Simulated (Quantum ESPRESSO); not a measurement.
# Monolayer T-ZrS2, strain +4 %: surface electronic structure, part 3 of 3

How far below the vacuum do the levels of monolayer T-ZrS2, strain +4 % lie, and where along the normal do they sit?

Quantum ESPRESSO 7.5; DFT, PBEsol, plane waves, ultrasoft GBRV pseudopotentials, scalar-relativistic.

So far: Starting point; Relaxing the atoms; Self-consistent run; Planar potential and vacuum level.

## 5. Bands by layer

The bands are solved at chosen points on the fixed potential, and their plane-wave coefficients give each state's share by layer.

The input, bands.in:

```
&control
  calculation = 'bands'
  prefix = 'pes'
  outdir = './tmp'
  pseudo_dir = './pp'
  verbosity = 'high'
/
&system
  ibrav = 0
  nat = 3
  ntyp = 2
  ecutwfc = 40.0
  ecutrho = 200.0
  occupations = 'smearing'
  nbnd = 20
  smearing = 'fd'
  degauss = 0.00147
/
&electrons
  conv_thr = 1.8e-08
  mixing_beta = 0.3
  electron_maxstep = 120
  mixing_mode = 'local-TF'
  diago_full_acc = .true.
/
ATOMIC_SPECIES
S 32.0600 s_pbesol_v1.4.uspp.F.UPF
Zr 91.2240 zr_pbesol_v1.uspp.F.UPF
CELL_PARAMETERS angstrom
 3.775198890 0.000000000 0.000000000
 -1.887599440 3.269416620 0.000000000
 0.000000000 0.000000000 17.915640470
ATOMIC_POSITIONS crystal
S 0.333333330 0.666666670 0.576623470
Zr 0.000000000 0.000000000 0.500000000
S 0.666666670 0.333333330 0.423376530
K_POINTS crystal
48
 0.33333333 0.33333333 0.00000000 1
 0.31666667 0.31666667 0.00000000 1
 0.30000000 0.30000000 0.00000000 1
 0.28333333 0.28333333 0.00000000 1
 0.26666667 0.26666667 0.00000000 1
 0.25000000 0.25000000 0.00000000 1
 ! [... 40 more points ...]
 0.36666667 0.26666667 0.00000000 1
 0.35000000 0.30000000 0.00000000 1
```

Started as:

```sh
> OMP_NUM_THREADS=1 mpirun -n 4 pw.x -nk 4 -in bands.in > bands.out
```

The program printed:

```text
[banner, memory and clock lines left out]
Program PWSCF v.7.5 starts

          URL

     Atomic positions and unit cell read from directory:
     ./tmp/pes.save/

     Message from routine setup:
     using ibrav=0 with symmetry is DISCOURAGED, use correct ibrav instead

     G-vector sticks info

     bravais-lattice index     =            0
     lattice parameter (alat)  =       7.1341  a.u.
     unit-cell volume          =    1492.2413 (a.u.)^3
     number of atoms/cell      =            3
     number of atomic types    =            2
     number of electrons       =        24.00
     number of Kohn-Sham states=           20
     kinetic-energy cutoff     =      40.0000  Ry
     charge density cutoff     =     200.0000  Ry
     Exchange-correlation= SLA  PW   PSX  PSC
                           (   1   4  10   8   0   0   0)

     celldm(1)=   7.134092  celldm(2)=   0.000000  celldm(3)=   0.000000
     celldm(4)=   0.000000  celldm(5)=   0.000000  celldm(6)=   0.000000

     crystal axes: (cart. coord. in units of alat)
               a(1) = (   1.000000   0.000000   0.000000 )
               a(2) = (  -0.500000   0.866025   0.000000 )
               a(3) = (   0.000000   0.000000   4.745615 )

     reciprocal axes: (cart. coord. in units 2 pi/alat)
               b(1) = (  1.000000  0.577351 -0.000000 )
               b(2) = (  0.000000  1.154701  0.000000 )
               b(3) = (  0.000000 -0.000000  0.210721 )

     PseudoPot. # 1 for S  read from file:
     ./pp/s_pbesol_v1.4.uspp.F.UPF
     Pseudo is Ultrasoft + core correction, Zval =  6.0
     Generated by new atomic code, or converted to UPF format
     Using radial grid of  907 points,  6 beta functions with:
                l(1) =   0
                l(2) =   0
                l(3) =   1
                l(4) =   1
                l(5) =   2
                l(6) =   2
     Q(r) pseudized with  8 coefficients,  rinner =    1.300   1.300   1.300
                                                       1.300   1.300

     PseudoPot. # 2 for Zr read from file:
     ./pp/zr_pbesol_v1.uspp.F.UPF
     Pseudo is Ultrasoft + core correction, Zval = 12.0
     Generated by new atomic code, or converted to UPF format
     Using radial grid of  887 points,  6 beta functions with:
                l(1) =   0
                l(2) =   0
                l(3) =   1
                l(4) =   1
                l(5) =   2
                l(6) =   2
     Q(r) pseudized with  6 coefficients,  rinner =    1.200   1.200   1.200
                                                       1.200   1.200

     atomic species   valence    mass     pseudopotential
     S                 6.00    32.06000     S ( 1.00)
     Zr               12.00    91.22400     Zr( 1.00)

     12 Sym. Ops., with inversion, found

                                    s                        frac. trans.

      isym =  1     identity

 cryst.   s( 1) = (     1          0          0      )
                  (     0          1          0      )
                  (     0          0          1      )

 cart.    s( 1) = (  1.0000000  0.0000000  0.0000000 )
                  (  0.0000000  1.0000000  0.0000000 )
                  (  0.0000000  0.0000000  1.0000000 )

      isym =  2     180 deg rotation - cart. axis [1,0,0]

 cryst.   s( 2) = (     1          0          0      )
                  (    -1         -1          0      )
                  (     0          0         -1      )

 cart.    s( 2) = (  1.0000000 -0.0000000  0.0000000 )
                  (  0.0000000 -1.0000000  0.0000000 )
                  (  0.0000000  0.0000000 -1.0000000 )

      isym =  3     120 deg rotation - cryst. axis [0,0,1]

 cryst.   s( 3) = (     0          1          0      )
                  (    -1         -1          0      )
                  (     0          0          1      )

 cart.    s( 3) = ( -0.5000000 -0.8660258  0.0000000 )
[...]
isym =  4     120 deg rotation - cryst. axis [0,0,-1]

 cryst.   s( 4) = (    -1         -1          0      )
[...]
cart.    s( 4) = ( -0.5000000  0.8660258  0.0000000 )
[...]
isym =  5     180 deg rotation - cryst. axis [0,1,0]

 cryst.   s( 5) = (    -1         -1          0      )
[...]
cart.    s( 5) = ( -0.5000000 -0.8660258  0.0000000 )
[...]
isym =  6     180 deg rotation - cryst. axis [1,1,0]

 cryst.   s( 6) = (     0          1          0      )
[...]
cart.    s( 6) = ( -0.5000000  0.8660258  0.0000000 )
[...]
isym =  7     inversion

 cryst.   s( 7) = (    -1          0          0      )
[...]
cart.    s( 7) = ( -1.0000000 -0.0000000  0.0000000 )
[...]
isym =  8     inv. 180 deg rotation - cart. axis [1,0,0]

 cryst.   s( 8) = (    -1          0          0      )
[...]
cart.    s( 8) = ( -1.0000000  0.0000000  0.0000000 )
[...]
isym =  9     inv. 120 deg rotation - cryst. axis [0,0,1]

 cryst.   s( 9) = (     0         -1          0      )
[...]
cart.    s( 9) = (  0.5000000  0.8660258  0.0000000 )
[...]
isym = 10     inv. 120 deg rotation - cryst. axis [0,0,-1]

 cryst.   s(10) = (     1          1          0      )
[...]
2        Zr     tau(   2) = (  0.0000000  0.0000000  0.5000000  )
         3        S      tau(   3) = (  0.6666667  0.3333333  0.4233765  )

     number of k points=    48  Fermi-Dirac smearing, width (Ry)=  0.0015
                       cart. coord. in units 2pi/alat
        k(    1) = (   0.3333333   0.5773505   0.0000000), wk =   0.0416667
        k(    2) = (   0.3166667   0.5484830   0.0000000), wk =   0.0416667
        k(    3) = (   0.3000000   0.5196155   0.0000000), wk =   0.0416667
        k(    4) = (   0.2833333   0.4907480   0.0000000), wk =   0.0416667
        k(    5) = (   0.2666667   0.4618804   0.0000000), wk =   0.0416667
        k(    6) = (   0.2500000   0.4330129   0.0000000), wk =   0.0416667
        k(    7) = (   0.2333333   0.4041454   0.0000000), wk =   0.0416667
        k(    8) = (   0.2166667   0.3752779   0.0000000), wk =   0.0416667
        k(    9) = (   0.2000000   0.3464103   0.0000000), wk =   0.0416667
        k(   10) = (   0.1833333   0.3175428   0.0000000), wk =   0.0416667
[...]
cryst. coord.
[...]
k(   44) = (   0.4166667   0.1666667   0.0000000), wk =   0.0416667
        k(   45) = (   0.4000000   0.2000000   0.0000000), wk =   0.0416667
        k(   46) = (   0.3833333   0.2333333   0.0000000), wk =   0.0416667
        k(   47) = (   0.3666667   0.2666667   0.0000000), wk =   0.0416667
        k(   48) = (   0.3500000   0.3000000   0.0000000), wk =   0.0416667

     Dense  grid:    71151 G-vectors     FFT dimensions: (  36,  36, 160)

     Smooth grid:    51011 G-vectors     FFT dimensions: (  30,  30, 144)

     Dynamical RAM for                 wfc:       1.95 MB

     Dynamical RAM for     wfc (w. buffer):       1.95 MB

     Dynamical RAM for           str. fact:       2.17 MB

     Dynamical RAM for           local pot:       0.00 MB

     Dynamical RAM for          nlocal pot:       5.25 MB

     Dynamical RAM for                qrad:       2.27 MB

     Dynamical RAM for          rho,v,vnew:       8.00 MB

     Dynamical RAM for           G-vectors:       4.46 MB

     Dynamical RAM for          h,s,v(r/c):       0.07 MB

     Dynamical RAM for          <psi|beta>:       0.02 MB

     Dynamical RAM for                 psi:       3.89 MB

     Dynamical RAM for                hpsi:       3.89 MB

     Dynamical RAM for                spsi:       3.89 MB

     Dynamical RAM for      wfcinit/wfcrot:       3.90 MB

     Dynamical RAM for           addusdens:      51.84 MB

     The potential is recalculated from file :
     ./tmp/pes.save/charge-density

     negative rho (up, down):  6.237E-02 0.000E+00
     Starting wfcs are   21 randomized atomic wfcs

     Band Structure Calculation
     Davidson diagonalization with overlap

     Computing kpt #:     1  of    12 on this pool

     Computing kpt #:     2  of    12 on this pool

     Computing kpt #:     3  of    12 on this pool

     Computing kpt #:     4  of    12 on this pool

     Computing kpt #:     5  of    12 on this pool

     Computing kpt #:     6  of    12 on this pool

     Computing kpt #:     7  of    12 on this pool

     Computing kpt #:     8  of    12 on this pool

     Computing kpt #:     9  of    12 on this pool

     Computing kpt #:    10  of    12 on this pool

     Computing kpt #:    11  of    12 on this pool

     Computing kpt #:    12  of    12 on this pool

     ethr =  7.50E-11,  avg # of iterations = 64.2

     End of band structure calculation

          k = 0.3333 0.5774 0.0000 (  6429 PWs)   bands (ev):

   -51.2230 -29.3243 -29.3243 -29.2703 -13.5426 -13.5426  -5.5285  -5.5285
    -5.4453  -3.9857  -3.9857  -3.7764  -0.3065   0.7397   0.7397   2.8181
     2.8181   6.4033   6.4663   6.5888

          k = 0.3167 0.5485 0.0000 (  6429 PWs)   bands (ev):

   -51.2231 -29.3342 -29.3132 -29.2705 -13.5623 -13.5273  -5.6325  -5.5292
    -5.3217  -4.0258  -3.9968  -3.7288  -0.3020   0.7090   0.7550   2.6959
     2.9601   6.2679   6.3782   6.5161

          k = 0.3000 0.5196 0.0000 (  6429 PWs)   bands (ev):

   -51.2233 -29.3420 -29.3021 -29.2710 -13.5789 -13.5249  -5.7353  -5.5238
    -5.1710  -4.1006  -4.0268  -3.6307  -0.2854   0.6645   0.7528   2.5924
     3.1115   6.0330   6.3085   6.4095

          k = 0.2833 0.4907 0.0000 (  6407 PWs)   bands (ev):

   -51.2236 -29.3472 -29.2912 -29.2716 -13.5916 -13.5373  -5.8019  -5.5161
    -5.0317  -4.1696  -4.0760  -3.5150  -0.2576   0.6085   0.7382   2.5061
     3.2477   5.8196   6.1689   6.3529

          k = 0.2667 0.4619 0.0000 (  6393 PWs)   bands (ev):

   -51.2241 -29.3496 -29.2815 -29.2716 -13.6000 -13.5655  -5.8296  -5.5105
    -4.9120  -4.2176  -4.1415  -3.3898  -0.2264   0.5429   0.7250   2.4317
     3.3388   5.6459   5.9998   6.3356

          k = 0.2500 0.4330 0.0000 (  6369 PWs)   bands (ev):

[...]
3.3558   5.5263   5.8180   6.3437

          k = 0.2333 0.4041 0.0000 (  6373 PWs)   bands (ev):

[...]
3.2846   5.4555   5.6187   6.3387

          k = 0.2167 0.3753 0.0000 (  6371 PWs)   bands (ev):

[...]
3.1371   5.4002   5.4012   6.2075

          k = 0.2000 0.3464 0.0000 (  6349 PWs)   bands (ev):

[...]
2.9419   5.1729   5.3191   6.0275

          k = 0.1833 0.3175 0.0000 (  6351 PWs)   bands (ev):

[...]
2.7298   4.9427   5.1943   5.8217

[...]
k = 0.4167 0.4330 0.0000 (  6394 PWs)   bands (ev):

[...]
3.5034   5.0329   5.4706   6.6802

          k = 0.4000 0.4619 0.0000 (  6381 PWs)   bands (ev):

[...]
3.3814   5.3198   5.7137   6.6491

          k = 0.3833 0.4907 0.0000 (  6393 PWs)   bands (ev):

[...]
-4.9049  -4.1997  -4.0261  -3.5681  -0.3376   0.6605   0.7437   2.6052
     3.2448   5.6176   5.9668   6.6260

          k = 0.3667 0.5196 0.0000 (  6409 PWs)   bands (ev):

   -51.2232 -29.3452 -29.2998 -29.2709 -13.6020 -13.4971  -5.8090  -5.4971
    -5.1163  -4.1111  -4.0068  -3.6503  -0.3106   0.6804   0.7554   2.6310
     3.1002   5.9224   6.1986   6.6090

          k = 0.3500 0.5485 0.0000 (  6413 PWs)   bands (ev):

   -51.2231 -29.3350 -29.3126 -29.2705 -13.5684 -13.5205  -5.6541  -5.5185
    -5.3098  -4.0296  -3.9908  -3.7322  -0.3052   0.7113   0.7551   2.7042
     2.9552   6.2268   6.3573   6.6016

     XML data file, pseudopotentials, collected wavefunctions

                                        0.00s GPU  (     874 calls)
```

Elapsed: 50 s, on 4 MPI ranks of Arm Neoverse N1, shared host; 3.3 min of CPU time.

A(k,E), total over k along the path and E. Zero: valence-band maximum.

Values in eV⁻¹, 12 rows by 16 columns, each cell a mean:
```
0.1 0.6 0.9 1.3 1.3 0.7 0.1 0.3 0.9 1.0 0.5 0.1 0.1 0.1 0.1 0.1
1.7 1.5 1.1 1.0 1.0 0.8 0.3 0.5 0.9 1.0 1.8 1.8 2.1 2.0 1.9 1.7
1.2 1.2 1.8 1.9 1.7 1.0 0.9 0.9 1.1 1.1 0.4 0.1 0.1 0.2 0.8 1.2
0.1 0.1 0.1 0.1 0.2 1.3 2.0 1.7 1.1 0.9 0.9 1.0 0.9 0.8 0.2 0.1
0.0 0.0 0.0 0.2 0.3 0.2 0.9 0.4 0.2 0.2 0.1 0.1 0.1 0.0 0.0 0.0
0.1 0.9 1.1 1.0 1.5 2.6 2.0 2.5 2.3 1.7 1.5 1.5 1.5 1.1 0.5 0.1
3.0 2.2 1.9 1.9 1.1 0.2 0.1 0.1 0.7 0.8 0.7 1.4 1.5 2.2 2.5 3.1
1.3 1.4 1.4 2.2 1.9 1.8 2.1 1.9 1.8 2.2 2.6 1.9 1.9 1.7 1.6 1.5
1.4 1.5 1.5 1.0 1.0 1.1 1.1 1.1 1.2 1.1 1.1 1.0 0.5 0.8 1.4 1.4
0.0 0.0 0.0 0.0 0.0 0.0 0.0 0.0 0.0 0.0 0.0 0.1 0.4 0.3 0.1 0.0
0.0 0.0 0.0 0.0 0.0 0.0 0.0 0.0 0.0 0.0 0.0 0.0 0.0 0.0 0.0 0.0
0.0 0.0 0.0 0.0 0.0 0.0 0.0 0.0 0.0 0.0 0.0 0.0 0.0 0.0 0.0 0.0
```
Columns: k along the path (Å⁻¹) from 0 to 2.63; rows upwards: E (eV) from -6.94 to 4.87.

A(k,E), top over k along the path and E. Zero: valence-band maximum.

Ten even steps from '0' (0.00 eV⁻¹) to '9' (1.56 eV⁻¹), each cell a mean:
```
001222343310001222210000000000
000000000000000000000000000000
000000110000000000111000000000
222210001223232221111011111222
001122220000000011000000000000
110000112321112211100000011111
000000000000110000112222200000
000000000000000000000000000000
000000000000110000000000000000
000013333488788633331000000000
003430013421212333324555532100
972002323100000130011222343479
145765330000000003213333357441
012332322110001122443456521320
853335555434443455333100133358
123320000123232100232000001331
000000000000000000000232322000
000000000000000000000000000000
000000000000000000000000000000
000000000000000000000000000000
000000000000000000000000000000
000000000000000000000000000000
```
Columns: k along the path (Å⁻¹) from 0 to 2.63; rows upwards: E (eV) from -6.94 to 4.87.

A(k,E), middle over k along the path and E. Zero: valence-band maximum.

Ten even steps from '0' (0.00 eV⁻¹) to '9' (2.25 eV⁻¹), each cell a mean:
```
001222353310001223210000000000
000000000000000000000000000000
111124320000000001234322211111
677661001211111122555799999776
011344431000000144100000000000
321001235775457632100000012233
000000000002530001112211100000
000000000000000000000000000000
000000000000000000000000000000
000001111222122211110000000000
000110001100100011111211111000
420000111000000010000000111134
123332110000000001112222233221
001112221210001222332222200100
321224556545554465311000011123
011110000123232100222000000110
000000000000000000000111111000
000000000000000000000000000000
000000000000000000000000000000
000000000000000000000000000000
000000000000000000000000000000
000000000000000000000000000000
```
Columns: k along the path (Å⁻¹) from 0 to 2.63; rows upwards: E (eV) from -6.94 to 4.87.

Peaks of A(k,E) at the labelled points: for each region the eleven nearest the zero at most, each over 6 % of that point's highest, and the highest may be left out; weight and spread sum the levels within three half widths or 0.3 eV, so near peaks share levels. Peaks of the spectral function, the first 40 of 60 rows:

| point | weight on | E (eV) | A (1/eV) | weight near the peak | rms spread of levels (eV) |
| --- | --- | --- | --- | --- | --- |
| K | total | -3.06 | 14.45 | 3 | 0.039 |
| K | total | -1.52 | 13.05 | 3 | 0.099 |
| K | total | -1.32 | 7.024 | 3 | 0.099 |
| K | total | 2.16 | 6.36 | 1 | 0 |
| K | total | 3.2 | 12.74 | 2 | 0 |
| K | top | -3.06 | 4.438 | 0.942 | 0.04 |
| K | top | -1.52 | 3.772 | 0.98 | 0.103 |
| K | top | -1.32 | 2.78 | 0.98 | 0.103 |
| K | top | 2.16 | 0.924 | 0.145 | 0 |
| K | top | 3.2 | 1.724 | 0.271 | 0 |
| K | middle | -3.06 | 2.867 | 0.573 | 0.038 |
| K | middle | -1.52 | 3.685 | 0.636 | 0.061 |
| K | middle | -1.32 | 0.585 | 0.636 | 0.061 |
| K | middle | 2.16 | 3.074 | 0.483 | 0 |
| K | middle | 3.2 | 7.103 | 1.116 | 0 |
| Γ | total | -3.4 | 6.289 | 1 | 0 |
| Γ | total | -2.74 | 12.44 | 2 | 0 |
| Γ | total | -0.52 | 6.282 | 1 | 0 |
| Γ | total | 0 | 12.71 | 2 | 0 |
| Γ | total | 1.66 | 12.72 | 2 | 0 |
| Γ | total | 2.86 | 6.337 | 1 | 0 |
| Γ | top | -3.4 | 1.603 | 0.255 | 0 |
| Γ | top | -2.74 | 2.658 | 0.427 | 0 |
| Γ | top | -0.52 | 1.78 | 0.282 | 0 |
| Γ | top | 0 | 4.767 | 0.752 | 0 |
| Γ | top | 1.66 | 1.313 | 0.205 | 0 |
| Γ | top | 2.86 | 1.719 | 0.272 | 0 |
| Γ | middle | -3.4 | 2.511 | 0.4 | 0 |
| Γ | middle | -2.74 | 4.633 | 0.745 | 0 |
| Γ | middle | -0.52 | 1.517 | 0.244 | 0 |
| Γ | middle | 0 | 1.028 | 0.159 | 0 |
| Γ | middle | 1.66 | 7.196 | 1.134 | 0 |
| Γ | middle | 2.86 | 1.452 | 0.228 | 0 |
| M | total | -4.04 | 6.308 | 1 | 0 |
| M | total | -2.52 | 6.742 | 2 | 0.098 |
| M | total | -2.34 | 6.641 | 2 | 0.098 |
| M | total | -1.88 | 6.495 | 1 | 0 |
| M | total | -1 | 7.514 | 2 | 0.054 |
| M | total | -0.9 | 7.503 | 2 | 0.054 |
| M | total | 1.48 | 6.374 | 1 | 0 |

States with weight above 0.08 nearest the zero at K of the zone, within the window kept, -4.0 to 5.0 eV (levels that the program groups as degenerate share a row):

| E (eV) | weight, total | weight, top | weight, middle |
| --- | --- | --- | --- |
| -3.06 | 2.00 | 0.60 | 0.41 |
| -2.98 | 1.00 | 0.34 | 0.17 |
| -1.52 | 2.00 | 0.57 | 0.58 |
| -1.31 | 1.00 | 0.41 | 0.06 |
| 2.16 | 1.00 | 0.14 | 0.48 |
| 3.21 | 2.00 | 0.27 | 1.12 |

States with weight above 0.08 nearest the zero at Γ of the zone, within the window kept, -4.0 to 5.0 eV (levels that the program groups as degenerate share a row):

| E (eV) | weight, total | weight, top | weight, middle |
| --- | --- | --- | --- |
| -3.40 | 1.00 | 0.26 | 0.40 |
| -2.74 | 2.00 | 0.43 | 0.74 |
| -0.53 | 1.00 | 0.28 | 0.24 |
| 0.00 | 2.00 | 0.75 | 0.16 |
| 1.66 | 2.00 | 0.20 | 1.13 |
| 2.87 | 1.00 | 0.27 | 0.23 |

States with weight above 0.08 nearest the zero at M of the zone, within the window kept, -4.0 to 5.0 eV (levels that the program groups as degenerate share a row):

| E (eV) | weight, total | weight, top | weight, middle |
| --- | --- | --- | --- |
| -4.04 | 1.00 | 0.29 | 0.25 |
| -2.52 | 1.00 | 0.35 | 0.16 |
| -2.33 | 1.00 | 0.30 | 0.18 |
| -1.87 | 1.00 | 0.29 | 0.28 |
| -0.99 | 1.00 | 0.36 | 0.12 |
| -0.89 | 1.00 | 0.33 | 0.20 |
| 1.48 | 1.00 | 0.25 | 0.28 |
| 3.16 | 1.00 | 0.04 | 0.79 |
| 3.28 | 1.00 | 0.07 | 0.64 |

## 6. Outcome

```yaml
ionisation_potential: 6.61 eV
electron_affinity_kohn_sham: 5.13 eV
```

What this shows: The valence top of monolayer T-ZrS2, strain +4 % lies 6.61 eV below the vacuum and the lowest empty level 5.13 eV. The gap on the path is indirect, from Γ to M. The strain counts from the parent's lattice, not from this functional's own. The affinity uses the Kohn–Sham gap, which is too small, so the true affinity is lower and the true ionisation potential usually higher.

[Logs are printed without paths, hosts, clocks, repeated set-up lines and the standing remarks that a program may print on its own settings, such as how far it seeks lower states.]

[Hosts, paths, dates, database ids (printed as entryN), source tags and the programs' standing remarks are cut or masked in the printed files.]

[Maps of the electrostatic potential energy from the unnamed code leave out the sawtooth potential of an applied field or a dipole correction, so their vacuum need not be flat; work functions include it.]
